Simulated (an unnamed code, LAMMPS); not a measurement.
## Glassy 57SiO2-27Al2O3-16BaO (mol %) (149 atoms): cost and accuracy of settings

One fixed geometry of glassy 57SiO2-27Al2O3-16BaO (mol %) (149 atoms) is solved on a ladder of settings. A setting counts as converged where the r.m.s. difference of forces stays under 1 % of the r.m.s. force.

Calculated with the unnamed code; Kohn-Sham DFT, PBE, PAW (set soft_2), plane waves.

**1. Set-up**

The cell holds 149 atoms: 25 Si, 24 Al, 7 Ba and 93 O. Cell: a = 12.759 Å, b = 12.759 Å, c = 12.759 Å, α = 90.0°, β = 90.0°, γ = 90.0°. 149 atoms (25 Si, 24 Al, 7 Ba, 93 O) placed at random at 3.04 g/cm³, melted at 4000 K for 10 ps at fixed volume with the Morse and Coulomb pair potential with partial charges (Pedone, Malavasi, Menziani, Cormack and Segre, J. Phys. Chem. B 110, 11780 (2006)). Quenched from 4000 K to 300 K at 25 K/ps and fixed volume, held 5 ps.

Before any run, some limits are plain. The quench rate of 25 K/ps is many orders above laboratory rates, so the cell is likely richer in defects and strain than a real sample. The network of bonds at the start is that of the classical potential that made the cell, and needn't be the one that DFT or experiment would give. The Brillouin zone is sampled at Γ only, in a cell whose shortest periodic width is 13 Å. The levels lack spin–orbit coupling, which is large for the heavy elements here.

**2. Making the structure**

A classical potential makes the cell.

This step: classical MD, Morse and Coulomb pair potential with partial charges (Pedone, Malavasi, Menziani, Cormack and Segre, J. Phys. Chem. B 110, 11780 (2006)) (LAMMPS 22 Jul 2025 - Update 4).

File in.lmp:

```
# melt-quench of Si25Al24Ba7O93
units metal
atom_style charge
boundary p p p
region box block 0 12.7591 0 12.7591 0 12.7591
create_box 4 box
mass 1 28.0850   # Si
mass 2 26.9815   # Al
mass 3 137.3270   # Ba
mass 4 15.9990   # O
create_atoms 1 random 25 254758 NULL overlap 1.5 maxtry 2000
create_atoms 2 random 24 254765 NULL overlap 1.5 maxtry 2000
create_atoms 3 random 7 254772 NULL overlap 1.5 maxtry 2000
create_atoms 4 random 93 254779 NULL overlap 1.5 maxtry 2000
pair_style hybrid/overlay pedone 5.5 coul/long 8.0
pair_coeff * * coul/long
pair_coeff 1 4 pedone 0.340554 2.006700 2.100000 1   # Si-O
pair_coeff 2 4 pedone 0.361581 1.900442 2.164818 0.9   # Al-O
pair_coeff 3 4 pedone 0.065011 1.547596 3.393410 5   # Ba-O
pair_coeff 4 4 pedone 0.042395 1.379316 3.618701 22   # O-O
set type 1 charge 2.4
set type 2 charge 1.8
set type 3 charge 1.2
set type 4 charge -1.2
kspace_style pppm 1.0e-4
neigh_modify delay 0 every 1 check yes
thermo_style custom step time temp pe press density
thermo_modify norm yes
timestep 0.002
thermo 100
min_style cg
minimize 1e-4 1e-4 200 2000
reset_timestep 0
velocity all create 4000 254759 mom yes dist gaussian
# [... 11 lines left out ...]
fix md all nvt temp 4000 300 0.2
run 74000 post no
unfix md
thermo 1250
fix md all nvt temp 300 300 0.2
run 2500 post no
unfix md
write_dump all custom glass.dump id type xs ys zs modify sort id
```

Started as:

```
> lmp -in in.lmp -log none -nocite
```

Numbers of over 12 decimals in the logs are rounded to 6 here.

The program printed:

```text
LAMMPS (22 Jul 2025 - Update 4)
Created orthogonal box = (0 0 0) to (12.7591 12.7591 12.7591)
Created 25 atoms
Created 24 atoms
Created 7 atoms
Created 93 atoms
PPPM initialization ...
  G vector (1/distance) = 0.38838265
  grid = 15 15 15
  estimated relative force accuracy = 4.2161749e-05
   Step          Time           Temp          PotEng         Press         Density
         0   0              0              0.28720872     679301.66      3.0369956
        90   0.18           0             -14.812992     -8023.3274      3.0369956
Minimization stats:
  Stopping criterion = energy tolerance
  Energy initial, next-to-last, final =
     0.287208715226031  -14.8118138279454  -14.8129919899879
  Force two-norm initial, final = 421.04709 3.5407867
  Iterations, force evaluations = 90 113
   Step          Time           Temp          PotEng         Press         Density
[... 7 lines left out ...]
      2499   4.998          3994.3537     -14.300726      25325.823      3.0369956
      3332   6.664          4239.9034     -14.339774      25624.032      3.0369956
      4165   8.33           4030.0212     -14.330994      2197.3824      3.0369956
      4998   9.996          4469.1607     -14.349166      11843.956      3.0369956
      5831   11.662         3815.6924     -14.309444     -21744.892      3.0369956
[... 1 line left out ...]
   Step          Time           Temp          PotEng         Press         Density
[... 11 lines left out ...]
     80000   160            287.50934     -14.989959     -37586.493      3.0369956
   Step          Time           Temp          PotEng         Press         Density
     80000   160            287.50934     -14.989959     -37586.493      3.0369956
     81250   162.5          296.66062     -14.98817      -35966.84       3.0369956
     82500   165            307.18107     -14.989469     -32809.911      3.0369956
```

**3. Plane-wave single point**

The first run fixes the reference, at a cutoff of 420 eV.

File input.yaml:

```yaml
crystal:
  lattice:
    - [12.7591, 0.0, 0.0]
    - [0.0, 12.7591, 0.0]
    - [0.0, 0.0, 12.7591]
  atoms:
    - { symbol: Si, position: [0.40445, 0.16267, 0.43827] }
    - { symbol: Si, position: [0.801, 0.14828, 0.72895] }
    - { symbol: Si, position: [0.16423, 0.42629, 0.32439] }
    - { symbol: Si, position: [0.27396, 0.09871, 0.99365] }
    - { symbol: Si, position: [0.89707, 0.41423, 0.58932] }
    - { symbol: Si, position: [0.45559, 0.5258, 0.01046] }
    - { symbol: Si, position: [0.67217, 0.58575, 0.66039] }
    - { symbol: Si, position: [0.01274, 0.56109, 0.19372] }
    - { symbol: Si, position: [0.76419, 0.5558, 0.21558] }
    - { symbol: Si, position: [0.87214, 0.73477, 0.71927] }
    - { symbol: Si, position: [0.0909, 0.28665, 0.52109] }
    - { symbol: Si, position: [0.88958, 0.80232, 0.40472] }
    - { symbol: Si, position: [0.39511, 0.7581, 0.95095] }
    - { symbol: Si, position: [0.0498, 0.46776, 0.95364] }
    - { symbol: Si, position: [0.6683, 0.97556, 0.84433] }
    - { symbol: Si, position: [0.62765, 0.07877, 0.46338] }
    - { symbol: Si, position: [0.63584, 0.54577, 0.42865] }
    - { symbol: Si, position: [0.30246, 0.08771, 0.23723] }
    - { symbol: Si, position: [0.49049, 0.24325, 0.71856] }
    - { symbol: Si, position: [0.89934, 0.199, 0.08668] }
    - { symbol: Si, position: [0.01759, 0.17677, 0.85694] }
    - { symbol: Si, position: [0.08206, 0.6187, 0.75914] }
    - { symbol: Si, position: [0.09677, 0.9912, 0.72777] }
    - { symbol: Si, position: [0.25425, 0.89139, 0.37064] }
    - { symbol: Si, position: [0.74037, 0.38458, 0.05051] }
    - { symbol: Al, position: [0.27124, 0.3589, 0.92237] }
    - { symbol: Al, position: [0.1731, 0.82108, 0.86839] }
    - { symbol: Al, position: [0.28051, 0.48651, 0.69695] }
    - { symbol: Al, position: [0.01725, 0.59638, 0.4716] }
    - { symbol: Al, position: [0.4509, 0.39226, 0.52221] }
    - { symbol: Al, position: [0.79444, 0.98674, 0.04755] }
    - { symbol: Al, position: [0.92954, 0.84203, 0.94472] }
    [... 111 atom lines left out ...]
    - { symbol: O, position: [0.97363, 0.66298, 0.69367] }
    - { symbol: O, position: [0.82088, 0.83797, 0.64011] }
    - { symbol: O, position: [0.16028, 0.04919, 0.00211] }
    - { symbol: O, position: [0.07526, 0.50564, 0.28916] }
    - { symbol: O, position: [0.34753, 0.83986, 0.43112] }
    - { symbol: O, position: [0.57071, 0.01037, 0.91233] }
kpoints:
  mp_grid: { grid: [1, 1, 1] }
hamiltonian:
  xc: pbe
scf:
  occupations: { method: gaussian, width: 0.025 }
output:
  forces: true
  stress: true
  populations: true
  dos:
    method: { smearing: { sigma: 0.08 } }
    de: 0.1
    projected: { site_lists: { Al: [Al], Ba: [Ba], O: [O], Si: [Si] } }
  eigenvalues: true
  write_density: true
  write_potential: true
  volumetric_format: npy
```

Started as:

```
> dft run input.yaml --threads 4 --pin off --max-ram 8192MiB --backend cpu --events-out ev --progress --plain --runs-dir out
```

The program printed:

```text
Engine: dft, aarch64-unknown-linux-gnu
Pseudopotentials: kind: paw
Pseudopotential: Si, paw, valence charge 4, recommended cutoff 420 eV (normal), Si.paw
Pseudopotential: Al, paw, valence charge 3, recommended cutoff 420 eV (normal), Al.paw
Pseudopotential: Ba, paw, valence charge 10, recommended cutoff 420 eV (normal), Ba.paw
Pseudopotential: O, paw, valence charge 6, recommended cutoff 420 eV (normal), O.paw
Functional definition: PBE
  parameter kappa = 0.804
  parameter beta = 0.066725
  exchange = pbe_x(kappa = kappa, mu = beta*pi^2/3)
  correlation = pbe_c(beta = beta)
Crystal: 149 atoms, lattice volume = 2077.113 Å³
Basis set: ecut = 420 eV, 40651 PW (Γ), exchange–correlation on 180×180×180 points (8 copies of the dense FFT grid, shifted against one another)
Bands: 549, of which v1, the nominal top of the filled ones, is band 400 counted from 1 (399 counted from 0)
Symmetry: 1 space group operations
Space group: P1 (ITA 1), of the structure as read, at distance tolerance 1.3e-4 Å
k-points: 1
Non-local potential: Si, projectors of the file, l = 0: 2, l = 1: 2, l = 2: 2
Non-local potential: Al, projectors of the file, l = 0: 2, l = 1: 2, l = 2: 1
Non-local potential: Ba, projectors of the file, l = 0: 3, l = 1: 2, l = 2: 2, l = 3: 2
Non-local potential: O, projectors of the file, l = 0: 2, l = 1: 2, l = 2: 1
PAW form: soft (Blöchl's): semilocal exchange-correlation on the pseudo side does not see the compensation charge
PAW one-centre angular grid: Si, 110 points (default); XC on 64 Gauss nodes
PAW one-centre angular grid: Al, 110 points (default); XC on 64 Gauss nodes
PAW one-centre angular grid: Ba, 194 points (default); XC on 64 Gauss nodes
PAW one-centre angular grid: O, 110 points (default); XC on 64 Gauss nodes
Initial density: superposition of atomic densities (neutral atoms: chi_scale 0, normalization atom), corrected by the library's trained network
Initial wavefunctions: pseudopotential atomic-orbital guess
Functional: x = pbe(κ = 0.804, μ = 0.219515), c = pbe(β = 0.066725)
SCF iter   1: F=—  HF=-123391.465112 eV  |F-HF|=—  |Δ(HF+E_count)|=         —  Δρ=2.11e-3  dr2=1.55e-1  ethr=1.77e-3  ⟨swp⟩=6.0  Hψ=2459  notcnv=0  defer=132
preconditioner: auto → Resta (q_TF=auto, 2.327 Å⁻¹)  ε∞=3.4  [insulator: Δε(μ)=3.122 eV  Ē_g=14.826 eV  σ=0.025 eV  W_gap=1.00  n_scr=460 (ndim 8)  ℏωp=22.8 eV  f_vac=0.108  D(μ)=0.00/eV (n_scr^D=0)  ε∞_Penn≈3.4]
SCF iter   2: F=—  HF=-123391.476904 eV  |F-HF|=—  |Δ(HF+E_count)|=   1.18e-2  Δρ=1.19e-3  dr2=4.50e-2  ethr=1.94e-5  ⟨swp⟩=2.0  Hψ=891  notcnv=0  defer=142
SCF iter   3: F=—  HF=-123391.477415 eV  |F-HF|=—  |Δ(HF+E_count)|=   5.11e-4  Δρ=6.05e-4  dr2=1.27e-2  ethr=5.62e-6  ⟨swp⟩=2.0  Hψ=723  notcnv=0  defer=142
SCF iter   4: F=—  HF=-123391.475824 eV  |F-HF|=—  |Δ(HF+E_count)|=   1.59e-3  Δρ=1.90e-4  dr2=9.65e-4  ethr=1.58e-6  ⟨swp⟩=2.0  Hψ=727  notcnv=0  defer=142
SCF iter   5: F=—  HF=-123391.475902 eV  |F-HF|=—  |Δ(HF+E_count)|=   7.79e-5  Δρ=1.18e-4  dr2=2.67e-4  ethr=1.21e-7  ⟨swp⟩=2.0  Hψ=798  notcnv=0  defer=142
SCF iter   6: F=—  HF=-123391.475928 eV  |F-HF|=—  |Δ(HF+E_count)|=   2.60e-5  Δρ=4.86e-5  dr2=4.72e-5  ethr=3.34e-8  ⟨swp⟩=2.0  Hψ=798  notcnv=0  defer=142
SCF iter   7: F=—  HF=-123391.476233 eV  |F-HF|=—  |Δ(HF+E_count)|=   3.05e-4  Δρ=1.47e-5  dr2=5.19e-6  ethr=5.90e-9  ⟨swp⟩=3.0  Hψ=936  notcnv=0  defer=142
SCF iter   8: F=—  HF=-123391.476236 eV  |F-HF|=—  |Δ(HF+E_count)|=   3.44e-6  Δρ=1.14e-5  dr2=2.19e-6  ethr=6.49e-10  ⟨swp⟩=2.0  Hψ=787  notcnv=0  defer=142
SCF iter   9: F=—  HF=-123391.476236 eV  |F-HF|=—  |Δ(HF+E_count)|=   1.75e-7  Δρ=2.38e-6  dr2=1.19e-7  ethr=2.74e-10  ⟨swp⟩=2.0  Hψ=798  notcnv=0  defer=142
SCF iter  10: F=-123391.476236 eV  HF=-123391.476236 eV  |F-HF|=3.75e-9  |Δ(HF+E_count)|=   6.84e-8  Δρ=1.02e-6  dr2=2.26e-8  ethr=1.25e-11  ⟨swp⟩=22.0  Hψ=5303  notcnv=0
SCF 1 converged in 10 iterations: F = -123391.476236 eV  dr2 = 2.26e-8
  greatest PAW one-centre occupation: 0.955 electrons in one spin orbital (limit 2), on the Ba atom at site 53 (counted from 0), in its partial waves of l = 0
SCF converged after 10 iterations
Free energy (F): -123391.476236 eV
Harris-Foulkes:  -123391.476236 eV  (|F-HF|=3.75e-9)
Internal energy: -123391.476236 eV  (E = F + TS)
E sigma→0 (E₀):  -123391.476236 eV
Fermi energy:    5.993340 eV
--- Per-component energies (eV) ---
  E_band       = -2815.927333
  E_kinetic    = 19507.443086
  E_local      = -51002.886840  (includes V_loc(G=0)·N_el)
  E_nonlocal   = 5715.414845
  E_hartree    = 19236.558878
  E_xc         = -10463.528602
  E_vxc        = -11688.105493  (∫ρ·V_xc dr)
  E_paw        = -75405.831625  (= ΣΔE_a)
  E_vpaw       = -3821.152387  (= ΣTr[D̂ρ^β])
  E_aug_tail   = 0.236840  (compensation charges beyond the density's cutoff)
  E_ewald      = -30978.882820
  E_smearing   = -0.000000  (= −TS)
  E_closure    = -0.000000  (closes the sum)
  Σ components = -123391.476236   (vs F -123391.476236, Δ=0.00e0)
--- Forces (eV/Å), atoms counted from 1 ---
  atom   1  Si    -0.27675836    -1.55951937    -1.72800993
  atom   2  Si     1.65547872    -0.92866742     0.69495760
  atom   3  Si    -0.03223464    -0.99057210     2.91912979
  atom   4  Si     0.63311859     0.38665899     1.98773905
  atom   5  Si    -1.13866266    -2.81351939    -0.16881532
  atom   6  Si     1.42116509     1.81694558    -1.98906202
  atom   7  Si     0.41754664     0.04108852     0.56968824
  atom   8  Si    -1.67100780     0.43306671    -1.17036882
  atom   9  Si     2.48544082    -0.06827499    -0.35107125
  atom  10  Si    -1.50474983     0.44449841    -3.25883328
  atom  11  Si     0.30213111     1.39367860     0.13352053
  atom  12  Si    -2.80940242     4.54422540    -1.34442235
  atom  13  Si     1.04510818     0.13406527    -0.15286819
  atom  14  Si    -1.29728699     1.24124357     1.27328028
[...]
atom 148  O      2.60355831    -1.74297009     1.47739225
  atom 149  O     -1.88154351     1.03968300    -0.09309161
  max |Σ_I F_I| component: 1.02e-4 eV/Å
--- Stress (GPa, compression-positive) ---
        2.805063      -0.543297      -0.676416
       -0.543287       5.567005      -0.554609
       -0.676418      -0.554613       3.270722
  P = ⅓ Tr σ = 3.8809 GPa (38.809 kbar)
--- Band table (eV) ---
  k-point 0: bands = ["-22.9786", "-22.9677", "-22.6385", "-22.4681", [... 533 levels ...], "13.2675", "13.2793", "13.2943", "13.3279", "13.3493", "13.3802", "13.3896", "13.3955", "13.4324", "13.4643", "13.4733", "13.5007"]
--- Löwdin populations: 149 sites ---
  site symbol       q [e]
     0     Si      2.2447
     1     Si      2.2209
     2     Si      2.2487
[...]
148      O      6.8976
  spilling = 0.011756 (of n_electrons = 800.000000)
```

Run time: 64 s. Hardware: 4 threads of Arm Neoverse V1, shared host; peak memory 3.2 GiB; 4.2 min of CPU time.

Numbers from this run:

```
free energy                                      : -123391.4762 eV
free energy per atom                             : -828.1307 eV/atom
SCF cycles                                       : 10
pressure                                         : 3.881 GPa
r.m.s. force component                           : 1.205 eV/Å
longest force                                    : 5.826 eV/Å
Fermi energy                                     : 5.993 eV
gap (highest filled to lowest empty level) : 3.024 eV
spilling of the projection                       : 0.01176
```

The r.m.s. force component of 1.2 eV/Å and the pressure of 3.9 GPa set the scale for the differences below.

**4. Functional HSE06**

HSE06 mixes in a quarter of exact exchange at short range, which counters self-interaction, at a higher cost.

This step: Kohn-Sham DFT, HSE06, PAW (set soft_2), plane waves (unnamed code).

input.yaml, as its differences from that of step 3:

```diff
@@ -10,3 +10,3 @@
 hamiltonian:
-  xc: pbe
+  xc: hse06
 scf:
@@ -22,4 +22 @@
   eigenvalues: true
-  write_density: true
-  write_potential: true
-  volumetric_format: npy
```

The program printed:

```text
Warning: output.stress: scf.convergence.dr2_threshold = 1e-7 eV (the SCF's general default) is looser than the 1.6e-9 eV advised for a printed stress (1e-10 eV for each atom of the cell: 149, of which 16 are counted). What an SCF threshold leaves in a stress goes as its square root, and in the free energy as the threshold itself, and one threshold admits the most on a small cell: [...]
Warning: output.stress: scf.exx.energy_threshold = 1e-6 eV is looser than the 1.6e-7 eV advised for a stress under a hybrid functional (1e-8 eV for each atom of the cell: 149, of which 16 are counted). Every SCF of the exchange loop can meet its threshold on dr2 while the loop round them stops early: [...]
Engine: dft, aarch64-unknown-linux-gnu
Pseudopotentials: kind: paw
Pseudopotential: Si, paw, valence charge 4, recommended cutoff 420 eV (normal), Si.paw
Pseudopotential: Al, paw, valence charge 3, recommended cutoff 420 eV (normal), Al.paw
Pseudopotential: Ba, paw, valence charge 10, recommended cutoff 420 eV (normal), Ba.paw
Pseudopotential: O, paw, valence charge 6, recommended cutoff 420 eV (normal), O.paw
[... 5 lines on functional and potentials left out ...]
Error: memory limit exceeded: the `exchange build` phase needs 12.37 GiB against the run's memory maximum of 8.00 GiB (the exchange builds sum over pairs of orbitals there, since a memory limit declined their separable form; under a limit of 9.33 GiB or more they keep it and this SCF can start, though a later check can ask for more); [...]
with nothing else changed it takes a maximum of at least 9.33 GiB: --max-ram 9.33GiB where that set the maximum, else more of the term that did, and with no share typed, where 9.33 GiB is over 0.8 of the host's memory or its container's limit, [...]
```

Run time: 51 s. Hardware: 4 threads; peak memory 0.39 GiB.

The run ended with an error.

The program's message: “Error: memory limit exceeded: the `exchange build` phase needs 12.37 GiB against the run's memory maximum of 8.00 GiB (the exchange builds sum over pairs of orbitals there, since a memory limit declin …”

The refusal is over memory: the job needs 12.37 GiB where 8.00 GiB were allowed.

**5. Functional HSE06**

After the refusal for memory the run is tried again with basis.xc_grid typed, in the hope of saving memory. Against the reference, the functional becomes HSE06 and the exchange-correlation grid changes.

input.yaml, as its differences from that of step 4:

```diff
@@ -22 +22,3 @@
   eigenvalues: true
+basis:
+  xc_grid: 1
```

The program printed:

```text
Warning: output.stress: scf.convergence.dr2_threshold = 1e-7 eV (the SCF's general default) is looser than the 1.6e-9 eV advised for a printed stress (1e-10 eV for each atom of the cell: 149, of which 16 are counted). What an SCF threshold leaves in a stress goes as its square root, and in the free energy as the threshold itself, and one threshold admits the most on a small cell: [...]
Warning: output.stress: scf.exx.energy_threshold = 1e-6 eV is looser than the 1.6e-7 eV advised for a stress under a hybrid functional (1e-8 eV for each atom of the cell: 149, of which 16 are counted). Every SCF of the exchange loop can meet its threshold on dr2 while the loop round them stops early: [...]
Engine: dft, aarch64-unknown-linux-gnu
Pseudopotentials: kind: paw
Pseudopotential: Si, paw, valence charge 4, recommended cutoff 420 eV (normal), Si.paw
Pseudopotential: Al, paw, valence charge 3, recommended cutoff 420 eV (normal), Al.paw
Pseudopotential: Ba, paw, valence charge 10, recommended cutoff 420 eV (normal), Ba.paw
Pseudopotential: O, paw, valence charge 6, recommended cutoff 420 eV (normal), O.paw
[... 5 lines on functional and potentials left out ...]
Error: memory limit exceeded: the `exchange build` phase needs 12.21 GiB against the run's memory maximum of 8.00 GiB (the exchange builds sum over pairs of orbitals there, since a memory limit declined their separable form; under a limit of 9.17 GiB or more they keep it and this SCF can start, though a later check can ask for more); [...]
with nothing else changed it takes a maximum of at least 9.17 GiB: --max-ram 9.17GiB where that set the maximum, else more of the term that did, and with no share typed, where 9.17 GiB is over 0.8 of the host's memory or its container's limit, [...]
```

Run time: 50 s. Hardware: 4 threads; peak memory 0.39 GiB.

The run ended with an error.

The program's message: “Error: memory limit exceeded: the `exchange build` phase needs 12.21 GiB against the run's memory maximum of 8.00 GiB (the exchange builds sum over pairs of orbitals there, since a memory limit declin …”

The refusal is over memory: the job needs 12.21 GiB where 8.00 GiB were allowed.

(Part 1 of 3 ends here.)

[Logs are printed without paths, hosts, clocks, repeated set-up lines and the standing remarks that a program may print on its own settings, such as how far it seeks lower states.]

[Hosts, paths, dates, database ids (printed as entryN), source tags and the programs' standing remarks are cut or masked in the printed files.]
